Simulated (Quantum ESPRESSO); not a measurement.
# Simulated XPS, UPS and emission spectra of RbNO3, part 4 of 16

What would valence photoemission of RbNO3 look like, and what sets its shape?

Quantum ESPRESSO 7.5; DFT, PBEsol, plane waves, ultrasoft GBRV pseudopotentials, scalar-relativistic (the session's first sound run).

So far. Step 2 (The base run: self-consistent run): At this level the gap is 3.02 eV on the k-mesh of the self-consistent run, which can miss the band edges.

## (4) Projected DOS and spectra (continued)

The intensity has structure finer than the step of the table below, so its rows give means over 1 eV, whole bins alone (the curve runs from -25.7 to 1.39 eV). Peaks (eV: height): O K -7.0: 28.9, -1.9: 99.6, -0.2: 34.8; O K, E along x -7.0: 40.1, -2.1: 82.9, -0.2: 51.0; O K, E along y -7.0: 40.1, -2.1: 82.9, -0.2: 51.0; O K, E along z -7.6: 27.3, -1.7: 180; N K -19.9: 74.2, -7.6: 99.3.

Shapes are the site's partial DOS without matrix elements, which overweights lines from ligand s bands. Table of intensity by emission energy less the core level's binding energy, zero at the valence-band maximum; means over each step; 7 of 8 lines; values in % of the unpolarised maximum:

| emission energy less the core level's binding energy (eV) | O K | O K, E along x | O K, E along y | O K, E along z | N K | N K, E along x | N K, E along y |
| --- | --- | --- | --- | --- | --- | --- | --- |
| -25 | 1.70 | 2.53 | 2.53 | 0.0424 | 0.528 | 0.759 | 0.759 |
| -24 | 0.408 | 0.590 | 0.591 | 0.0436 | 0.791 | 1.15 | 1.15 |
| -23 | 0.172 | 0.245 | 0.245 | 0.0246 | 1.32 | 1.95 | 1.95 |
| -22 | 0.158 | 0.226 | 0.226 | 0.0237 | 2.93 | 4.36 | 4.36 |
| -21 | 0.384 | 0.563 | 0.563 | 0.0259 | 12.2 | 18.3 | 18.3 |
| -20 | 1.51 | 2.26 | 2.26 | 0.0299 | 58.3 | 87.5 | 87.5 |
| -19 | 0.547 | 0.805 | 0.805 | 0.0333 | 19.0 | 28.5 | 28.5 |
| -18 | 0.153 | 0.211 | 0.211 | 0.0382 | 3.69 | 5.46 | 5.46 |
| -17 | 0.102 | 0.131 | 0.131 | 0.0451 | 1.56 | 2.26 | 2.26 |
| -16 | 0.0948 | 0.115 | 0.115 | 0.0542 | 0.913 | 1.26 | 1.26 |
| -15 | 0.103 | 0.121 | 0.121 | 0.0669 | 0.646 | 0.823 | 0.823 |
| -14 | 0.126 | 0.146 | 0.146 | 0.0853 | 0.535 | 0.607 | 0.607 |
| -13 | 0.170 | 0.198 | 0.198 | 0.114 | 0.519 | 0.499 | 0.499 |
| -12 | 0.266 | 0.317 | 0.317 | 0.164 | 0.598 | 0.465 | 0.465 |
| -11 | 0.600 | 0.764 | 0.764 | 0.271 | 0.858 | 0.523 | 0.523 |
| -10 | 4.19 | 5.95 | 5.95 | 0.665 | 1.89 | 0.917 | 0.917 |
| -9 | 6.24 | 7.59 | 7.59 | 3.55 | 9.45 | 3.61 | 3.61 |
| -8 | 9.85 | 6.77 | 6.77 | 16.0 | 54.2 | 7.99 | 7.99 |
| -7 | 22.2 | 28.6 | 28.6 | 9.35 | 63.8 | 53.0 | 53.0 |
| -6 | 3.27 | 4.36 | 4.36 | 1.09 | 6.84 | 6.95 | 6.95 |
| -5 | 0.974 | 1.07 | 1.07 | 0.781 | 1.51 | 1.13 | 1.13 |
| -4 | 1.20 | 1.17 | 1.17 | 1.25 | 0.732 | 0.515 | 0.515 |
| -3 | 7.39 | 8.37 | 8.37 | 5.44 | 0.463 | 0.326 | 0.326 |
| -2 | 74.4 | 57.4 | 57.5 | 108 | 0.473 | 0.343 | 0.343 |
| -1 | 17.3 | 10.4 | 10.4 | 31.1 | 0.241 | 0.172 | 0.172 |
| 0 | 21.3 | 31.0 | 31.0 | 1.96 | 0.182 | 0.138 | 0.138 |

Broadened DOS, unweighted empty DOS against E, zero at the valence-band maximum; read off at these points:

E (eV), broadened DOS, unweighted empty DOS (states/eV/cell) and a bar:
```
    2.250       0.00 
    2.500       0.01 
    2.750       0.15 #
    3.000       1.02 ######
    3.250       2.77 #################
    3.342       3.20 ###################
    3.500       2.87 #################
    3.750       1.03 ######
    4.000       0.13 #
    4.250       0.01 
    4.500       0.02 
    4.750       0.08 
    5.000       0.16 #
    5.250       0.26 ##
    5.500       0.35 ##
    5.750       0.48 ###
    6.000       0.62 ####
    6.250       0.91 #####
    6.500       1.42 #########
    6.750       1.86 ###########
    7.000       1.71 ##########
    7.250       1.77 ###########
    7.500       2.36 ##############
    7.750       2.38 ##############
    8.000       1.70 ##########
    8.250       1.71 ##########
    8.500       2.95 ##################
    8.750       4.09 #########################
    8.842       4.24 #########################
    9.000       4.08 #########################
    9.250       3.69 ######################
    9.500       3.90 #######################
    9.750       4.02 ########################
   10.000       4.51 ###########################
   10.250       5.00 ##############################
   10.500       3.93 ########################
   10.750       2.73 ################
   11.000       3.02 ##################
   11.142       3.23 ###################
   11.250       3.14 ###################
   11.500       2.54 ###############
   11.750       2.25 #############
   12.000       2.51 ###############
   12.250       3.37 ####################
   12.442       3.81 #######################
   12.500       3.70 ######################
```

The spectra weight each projected shell by its atomic cross section (Dirac–Hartree–Slater) and angular factor, for unpolarised light with the analyser at 90° from the beam. Broadening, on top of any smearing of the DOS itself: a Gaussian of 0.1 eV and a Lorentzian of 0.2 eV plus 0.03 times the binding energy (full widths). Curves are cut 10 eV under the photon energy, above any shell that the free atom's threshold puts out of reach, or at the lower edge of the window: 7.6 eV at 21.2 eV, 25.7 eV at 150 eV, 25.7 eV at 1486.7 eV, 25.7 eV at 2984.3 eV and 25.7 eV at 9251.7 eV. A star in tables and legends marks shells that hold the states left over by the projection (0.5 % of the filled ones), a stand-in for orbitals that the files don't project on. Dipole terms alone, which is rough above 3 keV; no background, satellites or final-state effects.

Share of each shell in the spectrum's area (%), by photon energy:

| shell | 21.2 eV | 150 eV | 1486.7 eV | 2984.3 eV | 9251.7 eV |
| --- | --- | --- | --- | --- | --- |
| Rb 4s | 0.0 | 4.1 | 17.9 | 25.6 | 45.5 |
| Rb 4p | 0.0 | 7.2 | 47.4 | 48.7 | 37.7 |
| O 2s | 0.0 | 28.7 | 27.3 | 21.7 | 14.8 |
| O 2p | 91.7 | 49.8 | 3.9 | 1.5 | 0.3 |
| N 2s | 0.0 | 3.9 | 2.9 | 2.2 | 1.4 |
| N 2p | 8.0 | 6.1 | 0.4 | 0.1 | 0.0 |

## (5) The base run: bands

The bands are solved at chosen points on the fixed potential.

bands.in

```
&control
  calculation = 'bands'
  prefix = 'pes'
  outdir = './tmp'
  pseudo_dir = './pp'
  verbosity = 'high'
/
&system
  ibrav = 0
  nat = 5
  ntyp = 3
  ecutwfc = 40.0
  ecutrho = 200.0
  occupations = 'smearing'
  nbnd = 30
  smearing = 'fd'
  degauss = 0.00147
/
&electrons
  conv_thr = 3e-08
  mixing_beta = 0.5
  electron_maxstep = 120
  diago_full_acc = .true.
/
ATOMIC_SPECIES
Rb 85.4678 rb_pbesol_v1.uspp.F.UPF
O 15.9990 o_pbesol_v1.2.uspp.F.UPF
N 14.0070 n_pbesol_v1.2.uspp.F.UPF
CELL_PARAMETERS angstrom
 2.819723648 1.627968207 3.460266345
 -2.819723648 1.627968207 3.460266345
 0.000000000 -3.255936414 3.460266345
ATOMIC_POSITIONS crystal
Rb 0.505086000 0.505086000 0.505086000
O 0.095100000 0.095100000 0.705558000
O 0.705558000 0.095100000 0.095100000
O 0.095100000 0.705558000 0.095100000
N 0.966257000 0.966257000 0.966257000
K_POINTS crystal
87
 0.00000000 0.00000000 0.00000000 1
 0.04166667 0.04166667 0.04166667 1
 0.08333333 0.08333333 0.08333333 1
 0.12500000 0.12500000 0.12500000 1
 0.16666667 0.16666667 0.16666667 1
 0.20833333 0.20833333 0.20833333 1
 ! [... 79 more points ...]
 0.04166667 0.00000000 0.04166667 1
 0.00000000 0.00000000 0.00000000 1
```

Run with:

```sh
OMP_NUM_THREADS=1 mpirun -n 4 pw.x -nk 4 -in bands.in > bands.out
```

Output:

```text
[banner, memory and clock lines left out]
Program PWSCF v.7.5 starts

          URL

     Atomic positions and unit cell read from directory:
     ./tmp/pes.save/

     Message from routine setup:
     using ibrav=0 with symmetry is DISCOURAGED, use correct ibrav instead

     G-vector sticks info

     bravais-lattice index     =            0
     lattice parameter (alat)  =       8.9786  a.u.
     unit-cell volume          =     643.1464 (a.u.)^3
     number of atoms/cell      =            5
     number of atomic types    =            3
     number of electrons       =        32.00
     number of Kohn-Sham states=           30
     kinetic-energy cutoff     =      40.0000  Ry
     charge density cutoff     =     200.0000  Ry
     Exchange-correlation= SLA  PW   PSX  PSC
                           (   1   4  10   8   0   0   0)

     celldm(1)=   8.978599  celldm(2)=   0.000000  celldm(3)=   0.000000
     celldm(4)=   0.000000  celldm(5)=   0.000000  celldm(6)=   0.000000

     crystal axes: (cart. coord. in units of alat)
               a(1) = (   0.593467   0.342639   0.728282 )
               a(2) = (  -0.593467   0.342639   0.728282 )
               a(3) = (   0.000000  -0.685277   0.728282 )

     reciprocal axes: (cart. coord. in units 2 pi/alat)
               b(1) = (  0.842506  0.486421  0.457698 )
               b(2) = ( -0.842506  0.486421  0.457698 )
               b(3) = (  0.000000 -0.972842  0.457698 )

     PseudoPot. # 1 for Rb read from file:
     ./pp/rb_pbesol_v1.uspp.F.UPF
     Pseudo is Ultrasoft + core correction, Zval =  9.0
     Generated by new atomic code, or converted to UPF format
     Using radial grid of  881 points,  6 beta functions with:
                l(1) =   0
                l(2) =   0
                l(3) =   1
                l(4) =   1
                l(5) =   2
                l(6) =   2
     Q(r) pseudized with  8 coefficients,  rinner =    1.900   1.900   1.900
                                                       1.900   1.900

     PseudoPot. # 2 for O  read from file:
     ./pp/o_pbesol_v1.2.uspp.F.UPF
     Pseudo is Ultrasoft + core correction, Zval =  6.0
     Generated by new atomic code, or converted to UPF format
     Using radial grid of  737 points,  5 beta functions with:
                l(1) =   0
                l(2) =   0
                l(3) =   1
                l(4) =   1
                l(5) =   2
     Q(r) pseudized with  8 coefficients,  rinner =    0.900   0.900   0.900
                                                       0.900   0.900

     PseudoPot. # 3 for N  read from file:
     ./pp/n_pbesol_v1.2.uspp.F.UPF
     Pseudo is Ultrasoft + core correction, Zval =  5.0
     Generated by new atomic code, or converted to UPF format
     Using radial grid of  729 points,  4 beta functions with:
                l(1) =   0
                l(2) =   0
                l(3) =   1
                l(4) =   1
     Q(r) pseudized with  8 coefficients,  rinner =    0.900   0.900   0.900

     atomic species   valence    mass     pseudopotential
     Rb                9.00    85.46780     Rb( 1.00)
     O                 6.00    15.99900     O ( 1.00)
     N                 5.00    14.00700     N ( 1.00)

      6 Sym. Ops. (no inversion) found

                                    s                        frac. trans.

      isym =  1     identity

 cryst.   s( 1) = (     1          0          0      )
                  (     0          1          0      )
                  (     0          0          1      )

 cart.    s( 1) = (  1.0000000 -0.0000000  0.0000000 )
                  (  0.0000000  1.0000000  0.0000000 )
                  (  0.0000000  0.0000000  1.0000000 )

      isym =  2     120 deg rotation - cryst. axis [0,0,1]

 cryst.   s( 2) = (     0          1          0      )
                  (     0          0          1      )
                  (     1          0          0      )

 cart.    s( 2) = ( -0.5000000 -0.8660254  0.0000000 )
                  (  0.8660254 -0.5000000  0.0000000 )
                  (  0.0000000 -0.0000000  1.0000000 )

      isym =  3     120 deg rotation - cryst. axis [0,0,-1]

 cryst.   s( 3) = (     0          0          1      )
                  (     1          0          0      )
                  (     0          1          0      )

 cart.    s( 3) = ( -0.5000000  0.8660254 -0.0000000 )
                  ( -0.8660254 -0.5000000  0.0000000 )
                  ( -0.0000000  0.0000000  1.0000000 )

      isym =  4     inv. 180 deg rotation - cart. axis [1,0,0]

 cryst.   s( 4) = (     0          1          0      )
                  (     1          0          0      )
                  (     0          0          1      )

 cart.    s( 4) = ( -1.0000000 -0.0000000  0.0000000 )
                  ( -0.0000000  1.0000000  0.0000000 )
                  ( -0.0000000  0.0000000  1.0000000 )

      isym =  5     inv. 180 deg rotation - cryst. axis [0,1,0]

 cryst.   s( 5) = (     1          0          0      )
                  (     0          0          1      )
                  (     0          1          0      )

 cart.    s( 5) = (  0.5000000  0.8660254 -0.0000000 )
                  (  0.8660254 -0.5000000  0.0000000 )
                  (  0.0000000  0.0000000  1.0000000 )

      isym =  6     inv. 180 deg rotation - cryst. axis [1,1,0]

 cryst.   s( 6) = (     0          0          1      )
                  (     0          1          0      )
                  (     1          0          0      )

 cart.    s( 6) = (  0.5000000 -0.8660254  0.0000000 )
                  ( -0.8660254 -0.5000000  0.0000000 )
                  ( -0.0000000 -0.0000000  1.0000000 )

   Cartesian axes

     site n.     atom                  positions (alat units)
         1        Rb     tau(   1) = (   0.0000000  -0.0000000   1.1035358  )
         2        O      tau(   2) = (   0.0000000  -0.4183329   0.6523648  )
         3        O      tau(   3) = (   0.3622869   0.2091664   0.6523648  )
         4        O      tau(   4) = (  -0.3622869   0.2091664   0.6523648  )
         5        N      tau(   5) = (   0.0000000  -0.0000000   2.1111240  )

   Crystallographic axes

     site n.     atom                  positions (cryst. coord.)
         1        Rb     tau(   1) = (  0.5050860  0.5050860  0.5050860  )
         2        O      tau(   2) = (  0.0951000  0.0951000  0.7055580  )
         3        O      tau(   3) = (  0.7055580  0.0951000  0.0951000  )
         4        O      tau(   4) = (  0.0951000  0.7055580  0.0951000  )
         5        N      tau(   5) = (  0.9662570  0.9662570  0.9662570  )

     number of k points=    87  Fermi-Dirac smearing, width (Ry)=  0.0015
                       cart. coord. in units 2pi/alat
[...]
-23.9403 -22.9933 -18.3930 -18.3930  -8.0752  -7.1304  -7.1304  -7.0628
    -6.0586  -5.5859  -5.5859  -0.4389  -0.4389  -0.3939  -0.3939   1.4405
     4.9804   6.1730   9.5343   9.5343   9.9228  10.9430  11.9318  11.9318
    13.8793  14.1443  14.1443  15.6290  15.7270  15.7270

          k = 0.0000 0.0000 0.0572 (  2737 PWs)   bands (ev):

   -23.9397 -22.9935 -18.3932 -18.3932  -8.0827  -7.1343  -7.1343  -7.0548
    -6.0621  -5.5821  -5.5821  -0.4570  -0.4570  -0.3732  -0.3732   1.4414
     4.9575   6.2259   9.5527   9.5527   9.8488  10.9973  11.9167  11.9167
    13.9219  14.1482  14.1482  15.6434  15.7203  15.7203

          k = 0.0000-0.0000 0.1144 (  2737 PWs)   bands (ev):

   -23.9382 -22.9943 -18.3937 -18.3937  -8.1038  -7.1454  -7.1454  -7.0317
    -6.0726  -5.5710  -5.5710  -0.4840  -0.4840  -0.3383  -0.3383   1.4440
     4.8998   6.3732   9.6075   9.6075   9.6735  11.1155  11.8731  11.8731
    14.0332  14.1580  14.1580  15.6959  15.7005  15.7005

          k = 0.0000 0.0000 0.1716 (  2740 PWs)   bands (ev):

   -23.9356 -22.9954 -18.3944 -18.3944  -8.1357  -7.1628  -7.1628  -6.9968
    -6.0891  -5.5537  -5.5537  -0.5079  -0.5079  -0.3018  -0.3018   1.4481
     4.8274   6.5921   9.4642   9.6966   9.6966  11.2353  11.8057  11.8057
    14.1604  14.1670  14.1670  15.6675  15.6675  15.8160

          k =-0.0000-0.0000 0.2288 (  2758 PWs)   bands (ev):

   -23.9323 -22.9969 -18.3955 -18.3955  -8.1746  -7.1849  -7.1849  -6.9542
    -6.1104  -5.5319  -5.5319  -0.5265  -0.5265  -0.2664  -0.2664   1.4534
     4.7553   6.8634   9.2605   9.8162   9.8162  11.3267  11.7227  11.7227
    14.1639  14.1639  14.2213  15.6228  15.6228  16.0390

          k =-0.0000-0.0000 0.2861 (  2764 PWs)   bands (ev):

   -23.9285 -22.9986 -18.3967 -18.3967  -8.2169  -7.2099  -7.2099  -6.9081
[...]
14.1323  14.1323  14.1529  15.5732  15.5732  15.8963

          k = 0.0000 0.0000 0.3433 (  2749 PWs)   bands (ev):

[...]
13.9537  14.0530  14.0530  15.4436  15.5325  15.5325

          k = 0.0000 0.0000 0.4005 (  2764 PWs)   bands (ev):

[...]
13.6684  13.9103  13.9103  15.0525  15.5164  15.5164

          k =-0.0000 0.0000 0.4577 (  2755 PWs)   bands (ev):

[...]
13.3531  13.7014  13.7014  14.7180  15.5330  15.5330

          k = 0.0000-0.0000 0.5149 (  2782 PWs)   bands (ev):

[...]
13.0515  13.4372  13.4372  14.4421  15.5777  15.5777

          k =-0.0000 0.0000 0.5721 (  2779 PWs)   bands (ev):

[...]
12.7957  13.1367  13.1367  14.2362  15.6373  15.6373

          k = 0.0000 0.0000 0.6293 (  2762 PWs)   bands (ev):

[...]
12.6188  12.8230  12.8230  14.1102  15.6911  15.6911

          k = 0.0000 0.0000 0.6865 (  2744 PWs)   bands (ev):

[...]
12.5546  12.5910  12.5910  14.0681  15.7137  15.7137

          k = 0.0261 0.0000 0.6865 (  2746 PWs)   bands (ev):

[...]
12.5744  12.6009  12.6394  14.0677  15.6913  15.6950

          k = 0.0522 0.0000 0.6865 (  2742 PWs)   bands (ev):

[...]
12.5851  12.6288  12.7600  14.0657  15.6311  15.6452

          k = 0.0783 0.0000 0.6865 (  2750 PWs)   bands (ev):

[...]
12.5926  12.6750  12.8997  14.0604  15.5480  15.5763

          k = 0.1043 0.0000 0.6865 (  2754 PWs)   bands (ev):

[...]
k = 0.1304 0.0000 0.6865 (  2754 PWs)   bands (ev):

[...]
k = 0.1565 0.0000 0.6865 (  2764 PWs)   bands (ev):

[...]
k = 0.1826 0.0000 0.6865 (  2766 PWs)   bands (ev):

[...]
k = 0.2087 0.0000 0.6865 (  2766 PWs)   bands (ev):

[...]
k = 0.2348 0.0000 0.6865 (  2764 PWs)   bands (ev):

[...]
k = 0.3130-0.0000 0.6865 (  2768 PWs)   bands (ev):

[...]
k = 0.6860-0.2153 0.2288 (  2768 PWs)   bands (ev):

[...]
k = 0.6639-0.1771 0.2288 (  2762 PWs)   bands (ev):

[...]
k = 0.6419-0.1389 0.2288 (  2760 PWs)   bands (ev):

[...]
k = 0.6198-0.1007 0.2288 (  2760 PWs)   bands (ev):

[...]
k = 0.5977-0.0625 0.2288 (  2752 PWs)   bands (ev):

[...]
k = 0.5757-0.0243 0.2288 (  2754 PWs)   bands (ev):

[...]
k = 0.0702 0.0405 0.0381 (  2738 PWs)   bands (ev):

[...]
k = 0.0351 0.0203 0.0191 (  2722 PWs)   bands (ev):

[...]
k = 0.0000 0.0000 0.0000 (  2725 PWs)   bands (ev):

[...]
k = 0.0572-0.0000 0.0000 (  2731 PWs)   bands (ev):

[...]
k = 0.1143 0.0000-0.0000 (  2731 PWs)   bands (ev):

[...]
k = 0.1715 0.0000 0.0000 (  2731 PWs)   bands (ev):

[...]
k = 0.2287 0.0000-0.0000 (  2743 PWs)   bands (ev):

[...]
k = 0.2858 0.0000-0.0000 (  2747 PWs)   bands (ev):

[...]
k = 0.3430 0.0000 0.0000 (  2755 PWs)   bands (ev):

[...]
k = 0.4002 0.0000 0.0000 (  2749 PWs)   bands (ev):

[...]
k = 0.4573-0.0000-0.0000 (  2747 PWs)   bands (ev):

[...]
k = 0.5145-0.0000 0.0000 (  2739 PWs)   bands (ev):

[...]
k = 0.5717-0.0000 0.0000 (  2739 PWs)   bands (ev):

[...]
k = 0.6288 0.0000-0.0000 (  2740 PWs)   bands (ev):

[...]
k = 0.6860 0.0000 0.0000 (  2742 PWs)   bands (ev):

[...]
k = 0.4995-0.1077 0.4577 (  2742 PWs)   bands (ev):

[...]
k = 0.4930-0.1190 0.4577 (  2740 PWs)   bands (ev):

[...]
k = 0.4865-0.1303 0.4577 (  2738 PWs)   bands (ev):

[...]
k = 0.4799-0.1416 0.4577 (  2738 PWs)   bands (ev):

[...]
k = 0.2808-0.1621 0.3051 (  2726 PWs)   bands (ev):

[...]
k = 0.2457-0.1419 0.2670 (  2722 PWs)   bands (ev):

[...]
12.8922  13.6431  14.3524  14.9420  14.9854  15.9957

          k = 0.2106-0.1216 0.2288 (  2723 PWs)   bands (ev):

[...]
13.0019  13.8425  14.4757  14.8796  15.0258  16.1642

          k = 0.1755-0.1013 0.1907 (  2737 PWs)   bands (ev):

[...]
13.1426  13.9840  14.4135  14.9515  15.1468  16.2971

          k = 0.1404-0.0811 0.1526 (  2731 PWs)   bands (ev):

[...]
13.3369  14.0702  14.2568  15.1060  15.2951  16.3191

          k = 0.1053-0.0608 0.1144 (  2738 PWs)   bands (ev):

[...]
13.5785  14.1063  14.1154  15.2520  15.4500  16.2597

          k = 0.0702-0.0405 0.0763 (  2734 PWs)   bands (ev):

[...]
-6.0719  -5.5755  -5.5749  -0.4988  -0.4497  -0.3687  -0.3566   1.4264
     4.9457   6.3340   9.4803   9.6279   9.8886  11.0095  11.9136  11.9425
    13.8262  13.9980  14.1355  15.3784  15.5886  16.1423

          k = 0.0351-0.0203 0.0381 (  2729 PWs)   bands (ev):

   -23.9396 -22.9938 -18.3933 -18.3931  -8.0799  -7.1351  -7.1324  -7.0532
    -6.0621  -5.5832  -5.5830  -0.4608  -0.4427  -0.3865  -0.3779   1.4369
     4.9704   6.2149   9.5251   9.5579   9.9067  10.9619  11.9270  11.9365
    13.8980  14.0646  14.1427  15.5032  15.6889  15.9165

          k = 0.0000 0.0000 0.0000 (  2725 PWs)   bands (ev):

   -23.9403 -22.9933 -18.3930 -18.3930  -8.0752  -7.1304  -7.1304  -7.0628
    -6.0586  -5.5859  -5.5859  -0.4389  -0.4389  -0.3939  -0.3939   1.4405
     4.9804   6.1730   9.5343   9.5343   9.9228  10.9430  11.9318  11.9318
    13.8793  14.1443  14.1443  15.6290  15.7270  15.7270

     XML data file, pseudopotentials, collected wavefunctions

                                        0.00s GPU  (     740 calls)
```

It took 23 s on 4 MPI ranks of Arm Neoverse V1, shared host; 92 s of CPU time.

This step gave:

* gap on the path: 3.023 eV
* least direct gap on the path: 3.023 eV
* valence top on path: 2.00e-4 eV

(Part 4 of 16 ends here.)

[Logs are printed without paths, hosts, clocks, repeated set-up lines and the standing remarks that a program may print on its own settings, such as how far it seeks lower states.]

[Hosts, paths, dates, database ids (printed as entryN), source tags and the programs' standing remarks are cut or masked in the printed files.]

[Maps of the electrostatic potential energy from the unnamed code leave out the sawtooth potential of an applied field or a dipole correction, so their vacuum need not be flat; work functions include it.]

[Peak lists hold at most the 14 tallest peaks of each spectrum; further lines can be left out.]
